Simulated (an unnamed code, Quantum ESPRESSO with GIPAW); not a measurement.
# KPF6: NMR parameters from first principles

The task is to compute the NMR parameters of KPF6 site by site.

Calculated with Quantum ESPRESSO with GIPAW 8.0dev (patched build); DFT, PBEsol, plane-wave PAW (pslibrary 1.0.0 recipes), scalar-relativistic, GIPAW; a patched development version of the program.

## 1. Starting point

The structure is trigonal, space group R-3 (No. 148). The conventional cell has a = 7.119 Å, b = 7.119 Å, c = 6.983 Å, α = 90.00°, β = 90.00°, γ = 120.00°. Nearest to K lie 12 F at 2.82 to 2.87 Å. P has 6 F at 1.62 Å nearest. F has 1 P at 1.62 Å and 2 K at 2.82 to 2.87 Å nearest. Farther neighbours and most contacts between anions are not listed.

The cell is a computed entry of the Materials Project; it need not be the form that is stable at ambient conditions.

This structure had its atoms relaxed beforehand (DFT, PBEsol, plane-wave PAW, default files (PAW set soft_2), scalar-relativistic, the unnamed code), starting from the database entry, since shieldings follow bond lengths closely.

## 2. Self-consistent run

GIPAW is a response on top of the ground state, so the wavefunctions come first. Their errors pass straight into the induced current, hence the tight threshold. No empty states are asked for: the response is solved without them. The mesh has a spacing of 0.46 Å⁻¹ at most. The PAW files were made with ld1.x from the pslibrary 1.0.0 recipes, with GIPAW reconstruction switched on (the recipe of F slightly mended, as the packaged one fails to give a sound file).

Contents of scf.in:

```
&control
  calculation = 'scf'
  prefix = 'x'
  outdir = './tmp/'
  pseudo_dir = './'
/
&system
  ibrav = 0
  nat = 8
  ntyp = 3
  ecutwfc = 55
  ecutrho = 330
  nbnd = 28
/
&electrons
  conv_thr = 1.0d-10
  mixing_beta = 0.7
  electron_maxstep = 100
/
ATOMIC_SPECIES
  K 39.098 K.pbesol-spn-kjpaw_psl.1.0.0-gipaw.UPF
  P 30.974 P.pbesol-n-kjpaw_psl.1.0.0-gipaw.UPF
  F 18.998 F.pbesol-n-kjpaw_psl.1.0.0-gipaw.UPF
CELL_PARAMETERS angstrom
  3.55926063 2.05494008 2.32759476
  -3.55926063 2.05494008 2.32759476
  0.00000000 -4.10988016 2.32759476
ATOMIC_POSITIONS crystal
  K 0.50000000 0.50000000 0.50000000
  P -0.00000000 0.00000000 -0.00000000
  F 0.92406768 0.20981511 0.27197713
  F 0.72802287 0.07593232 0.79018489
  F 0.79018489 0.72802287 0.07593232
  F 0.07593232 0.79018489 0.72802287
  F 0.20981511 0.27197713 0.92406768
  F 0.27197713 0.92406768 0.20981511
K_POINTS automatic
  3 3 3 0 0 0
```

Launch:

```sh
$ mpirun -np 4 pw.x -nk 4 -in scf.in > scf.out
```

What it wrote:

```text
using ibrav=0 with symmetry is DISCOURAGED, use correct ibrav instead

     bravais-lattice index     =            0
     lattice parameter (alat)  =       8.9256  a.u.
     unit-cell volume          =     689.3094 (a.u.)^3
     number of atoms/cell      =            8
     number of atomic types    =            3
     number of electrons       =        56.00
     number of Kohn-Sham states=           28
     kinetic-energy cutoff     =      55.0000  Ry
     charge density cutoff     =     330.0000  Ry
     scf convergence threshold =      1.0E-10
     mixing beta               =       0.7000
     number of iterations used =            8  plain     mixing
     Exchange-correlation= SLA-PW-PSX-PSC
                           (   1   4  10   8   0   0   0)
[...]
K                 9.00    39.09800     K ( 1.00)
     P                 5.00    30.97400     P ( 1.00)
     F                 7.00    18.99800     F ( 1.00)

      6 Sym. Ops., with inversion, found
[...]
number of k points=     6
[...]
Dense  grid:    69763 G-vectors     FFT dimensions: (  54,  54,  54)

     Smooth grid:    37917 G-vectors     FFT dimensions: (  45,  45,  45)

     Check: negative core charge=   -0.000003

     Initial potential from superposition of free atoms

     starting charge      55.9813, renormalised to      56.0000
     Starting wfcs are   36 randomized atomic wfcs

     Self-consistent Calculation

     iteration #  1     ecut=    55.00 Ry     beta= 0.70
     Davidson diagonalization with overlap
     ethr =  1.00E-02,  avg # of iterations =  2.0

     total energy              =    -518.66750065 Ry
     estimated scf accuracy    <       0.77454385 Ry

     iteration #  2     ecut=    55.00 Ry     beta= 0.70
     Davidson diagonalization with overlap
     ethr =  1.38E-03,  avg # of iterations =  4.3

     total energy              =    -518.93160427 Ry
     estimated scf accuracy    <       0.57748579 Ry

     iteration #  3     ecut=    55.00 Ry     beta= 0.70
     Davidson diagonalization with overlap
     ethr =  1.03E-03,  avg # of iterations =  2.5

     total energy              =    -519.02302922 Ry
     estimated scf accuracy    <       0.01040534 Ry

[...]
total energy              =    -519.03264814 Ry
[...]
iteration # 11     ecut=    55.00 Ry     beta= 0.70
     Davidson diagonalization with overlap
     ethr =  5.26E-13,  avg # of iterations =  2.3

     total energy              =    -519.03264814 Ry
     estimated scf accuracy    <          3.7E-10 Ry

     iteration # 12     ecut=    55.00 Ry     beta= 0.70
     Davidson diagonalization with overlap
     ethr =  5.26E-13,  avg # of iterations =  3.8

     End of self-consistent calculation
     [one-electron energies left out]

!    total energy              =    -519.03264814 Ry
     total all-electron energy =     -3081.576732 Ry
     estimated scf accuracy    <          2.4E-12 Ry

     The total energy is the sum of the following terms:
     one-electron contribution =    -181.98227043 Ry
     hartree contribution      =     123.39675920 Ry
     xc contribution           =     -72.72233868 Ry
     ewald contribution        =    -228.74540381 Ry
     one-center paw contrib.   =    -158.97939442 Ry

     convergence has been achieved in  12 iterations
[...]
JOB DONE.
```

Run time: 19 s. Hardware: 4 MPI ranks of Intel Xeon Platinum 8488C (Sapphire Rapids), shared host; peak memory 0.69 GiB; 74 s of CPU time.

It converged in 12 cycles to an estimated accuracy of 2e-12 Ry, on 6 irreducible k-points.

## 3. Magnetic response

A uniform field breaks periodicity, so gipaw.x applies it as a wave of small q and takes the limit. It solves for the first-order states, builds the induced current and gets the field at each nucleus by Biot–Savart; the PAW spheres add what the smooth waves miss near the nuclei. pawproj makes the reconstruction use the PAW data sets' own projectors.

Contents of nmr.in:

```
&inputgipaw
  job = 'nmr'
  prefix = 'x'
  tmp_dir = './tmp/'
  restart_mode = 'from_scratch'
  verbosity = 'low'
  q_gipaw = 0.01
  spline_ps = .true.
  conv_threshold = 1.0d-11
  use_nmr_macroscopic_shape = .false.
  pawproj(1) = .true.
  pawproj(2) = .true.
  pawproj(3) = .true.
/
```

Launch:

```sh
$ mpirun -np 4 gipaw.x -in nmr.in > nmr.out
```

What it wrote:

```text
[banner, memory and clock lines left out]
[a note of our patched build left out]

     Parallelizing q-star over 1 images

     IMPORTANT: XC functional enforced from input :
     Exchange-correlation= PBESOL
                           (   1   4  10   8   0   0   0)
     Any further DFT definition will be discarded
     Please, verify this is what you really want

     Check: negative core charge=   -0.000003
[...]
projs nearly linearly dependent: l=0  n1,n2= 1, 2  s=  0.99583929
[...]
WARNING: some symmetry operations do not permute x, y and z, so the susceptibility and the shape term are
     wrong: all shieldings move alike (in wurtzite BN nosym gave 13 and 6 ppm more at 3 and 6 points an axis).
     Run pw.x with nosym, and raise the mesh until the susceptibility stays

     alpha_pv=     50.5884 eV

     spline_ps is .false., expect some extrapolation errors

     q-space interpolation up to    66.00 Rydberg

     GIPAW job: nmr
     NMR macroscopic correction: no
[...]
Computing the magnetic susceptibility     isolve=0    ethr=  0.1000E-10
     Starting from scratch
     k-point #    1 of     6      pool #  1    cpu time:       2.0
[...]
End of magnetic susceptibility calculation

     f-sum rule (1st term):
           -48.8642          0.0000         -0.0000
            -0.0000        -48.8642          0.0000
             0.0000          0.0000        -48.8770

     f-sum rule (2nd term):
            -2.3675         -0.0000          0.0000
             0.0000         -2.3675          0.0000
             0.0000          0.0000         -2.3540

     f-sum rule (should be   -51.2133):
           -51.2317         -0.0000         -0.0000
             0.0000        -51.2317          0.0000
             0.0000          0.0000        -51.2310

[... susceptibilities left out ...]
     Contributions to the NMR chemical shifts: -------------------------------

     Macroscopic shape contribution in ppm:                    0.00
             0.0000          0.0000          0.0000
             0.0000          0.0000          0.0000
             0.0000          0.0000          0.0000

     Core contribution in ppm:

     Atom  1  K   pos: (  0.000000  0.000000  0.739197)  core sigma:        1192.38
     Atom  2  P   pos: ( -0.000000  0.000000  0.000000)  core sigma:         907.87
     Atom  3  F   pos: (  0.538237  0.256661  0.692805)  core sigma:         305.83
     Atom  4  F   pos: (  0.491394 -0.337796  0.785589)  core sigma:         305.83
     Atom  5  F   pos: (  0.046843  0.594457  0.785589)  core sigma:         305.83
     Atom  6  F   pos: ( -0.538237 -0.256661  0.785589)  core sigma:         305.83
     Atom  7  F   pos: ( -0.046843 -0.594457  0.692805)  core sigma:         305.83
     Atom  8  F   pos: ( -0.491394  0.337796  0.692805)  core sigma:         305.83

     Bare contribution in ppm:

     Atom  1  K   pos: (  0.000000  0.000000  0.739197)  bare sigma:         125.85
[...]
Atom  2  P   pos: ( -0.000000  0.000000  0.000000)  bare sigma:         -37.08
[...]
Atom  3  F   pos: (  0.538237  0.256661  0.692805)  bare sigma:          73.14
[...]
Atom  4  F   pos: (  0.491394 -0.337796  0.785589)  bare sigma:          73.14
[...]
Atom  5  F   pos: (  0.046843  0.594457  0.785589)  bare sigma:          73.14
[...]
Atom  6  F   pos: ( -0.538237 -0.256661  0.785589)  bare sigma:          73.14
[...]
Atom  7  F   pos: ( -0.046843 -0.594457  0.692805)  bare sigma:          73.14
[...]
Atom  8  F   pos: ( -0.491394  0.337796  0.692805)  bare sigma:          73.14
[...]
Diamagnetic contribution in ppm:

     Atom  1  K   pos: (  0.000000  0.000000  0.739197)  dia sigma:          -3.49
[...]
Atom  2  P   pos: ( -0.000000  0.000000  0.000000)  dia sigma:          -1.93
[...]
Atom  3  F   pos: (  0.538237  0.256661  0.692805)  dia sigma:          43.18
[...]
Atom  4  F   pos: (  0.491394 -0.337796  0.785589)  dia sigma:          43.18
[...]
Atom  5  F   pos: (  0.046843  0.594457  0.785589)  dia sigma:          43.18
[...]
Atom  6  F   pos: ( -0.538237 -0.256661  0.785589)  dia sigma:          43.18
[...]
Atom  7  F   pos: ( -0.046843 -0.594457  0.692805)  dia sigma:          43.18
[...]
Atom  8  F   pos: ( -0.491394  0.337796  0.692805)  dia sigma:          43.18
[...]
Paramagnetic contribution in ppm:

     Atom  1  K   pos: (  0.000000  0.000000  0.739197)  para sigma:        -183.78
[...]
Atom  2  P   pos: ( -0.000000  0.000000  0.000000)  para sigma:        -492.25
[...]
Atom  3  F   pos: (  0.538237  0.256661  0.692805)  para sigma:          90.96
[...]
Atom  4  F   pos: (  0.491394 -0.337796  0.785589)  para sigma:          90.96
[...]
Atom  5  F   pos: (  0.046843  0.594457  0.785589)  para sigma:          90.96
[...]
Atom  6  F   pos: ( -0.538237 -0.256661  0.785589)  para sigma:          90.96
[...]
Atom  7  F   pos: ( -0.046843 -0.594457  0.692805)  para sigma:          90.96
[...]
Atom  8  F   pos: ( -0.491394  0.337796  0.692805)  para sigma:          90.96
[...]
Paramagnetic US occ-occ contribution in ppm:

     Atom  1  K   pos: (  0.000000  0.000000  0.739197)  para_oo sigma:          -0.79
[...]
Atom  2  P   pos: ( -0.000000  0.000000  0.000000)  para_oo sigma:          -2.94
[...]
Atom  3  F   pos: (  0.538237  0.256661  0.692805)  para_oo sigma:          -3.63
[...]
Atom  4  F   pos: (  0.491394 -0.337796  0.785589)  para_oo sigma:          -3.63
[...]
Atom  5  F   pos: (  0.046843  0.594457  0.785589)  para_oo sigma:          -3.63
[...]
Atom  6  F   pos: ( -0.538237 -0.256661  0.785589)  para_oo sigma:          -3.63
[...]
Atom  7  F   pos: ( -0.046843 -0.594457  0.692805)  para_oo sigma:          -3.63
[...]
Atom  8  F   pos: ( -0.491394  0.337796  0.692805)  para_oo sigma:          -3.63
[...]
Paramagnetic US L_R Q_R contribution in ppm:

     Atom  1  K   pos: (  0.000000  0.000000  0.739197)  para_lq sigma:         104.50
[...]
Atom  2  P   pos: ( -0.000000  0.000000  0.000000)  para_lq sigma:          10.97
[...]
Atom  3  F   pos: (  0.538237  0.256661  0.692805)  para_lq sigma:        -312.45
[...]
Atom  4  F   pos: (  0.491394 -0.337796  0.785589)  para_lq sigma:        -312.45
[...]
Atom  5  F   pos: (  0.046843  0.594457  0.785589)  para_lq sigma:        -312.45
[...]
Atom  6  F   pos: ( -0.538237 -0.256661  0.785589)  para_lq sigma:        -312.45
[...]
Atom  7  F   pos: ( -0.046843 -0.594457  0.692805)  para_lq sigma:        -312.45
[...]
Atom  8  F   pos: ( -0.491394  0.337796  0.692805)  para_lq sigma:        -312.45
[...]
Total NMR chemical shifts in ppm: ---------------------------------------
     (adopting the Simpson convention for anisotropy and asymmetry)-----------

     Atom  1  K   pos: (  0.000000  0.000000  0.739197)  Total sigma:        1234.67
          1230.8806         -0.5602          0.0000
             0.5602       1230.8806          0.0000
             0.0000          0.0000       1242.2481

     K       1    anisotropy:     11.37    eta:    0.0000
[...]
Atom  2  P   pos: ( -0.000000  0.000000  0.000000)  Total sigma:         384.63
           384.5763          0.6157         -0.0000
            -0.6157        384.5763          0.0000
            -0.0000          0.0000        384.7322

     P       2    anisotropy:      0.16    eta:    0.0000
[...]
Atom  3  F   pos: (  0.538237  0.256661  0.692805)  Total sigma:         197.02
           209.9502         66.5136        -70.9034
            66.4171        183.7435        -59.6795
           -70.1289        -58.1998        197.3566

     F       3    anisotropy:    197.72    eta:    0.0319
[...]
Atom  4  F   pos: (  0.491394 -0.337796  0.785589)  Total sigma:         197.02
[... its tensor is left out ...]
     Atom  5  F   pos: (  0.046843  0.594457  0.785589)  Total sigma:         197.02
[... its tensor is left out ...]
     Atom  6  F   pos: ( -0.538237 -0.256661  0.785589)  Total sigma:         197.02
[... its tensor is left out ...]
     Atom  7  F   pos: ( -0.046843 -0.594457  0.692805)  Total sigma:         197.02
[... its tensor is left out ...]
     Atom  8  F   pos: ( -0.491394  0.337796  0.692805)  Total sigma:         197.02
[... its tensor is left out ...]
```

Run time: 80 s. Hardware: 4 MPI ranks; peak memory 0.41 GiB.

(Continued in part 2 of 2.)

[Banner, clock, file and message-heading lines were taken out of the pw.x and gipaw.x logs.]

[Logs are printed without paths, hosts, clocks, repeated set-up lines and the standing remarks that a program may print on its own settings, such as how far it seeks lower states.]

[Hosts, paths, dates, database ids (printed as entryN), source tags and the programs' standing remarks are cut or masked in the printed files.]

[Where no reference line passes its bar on scatter, no shift is given, so a measured shift of this compound may stand uncompared.]
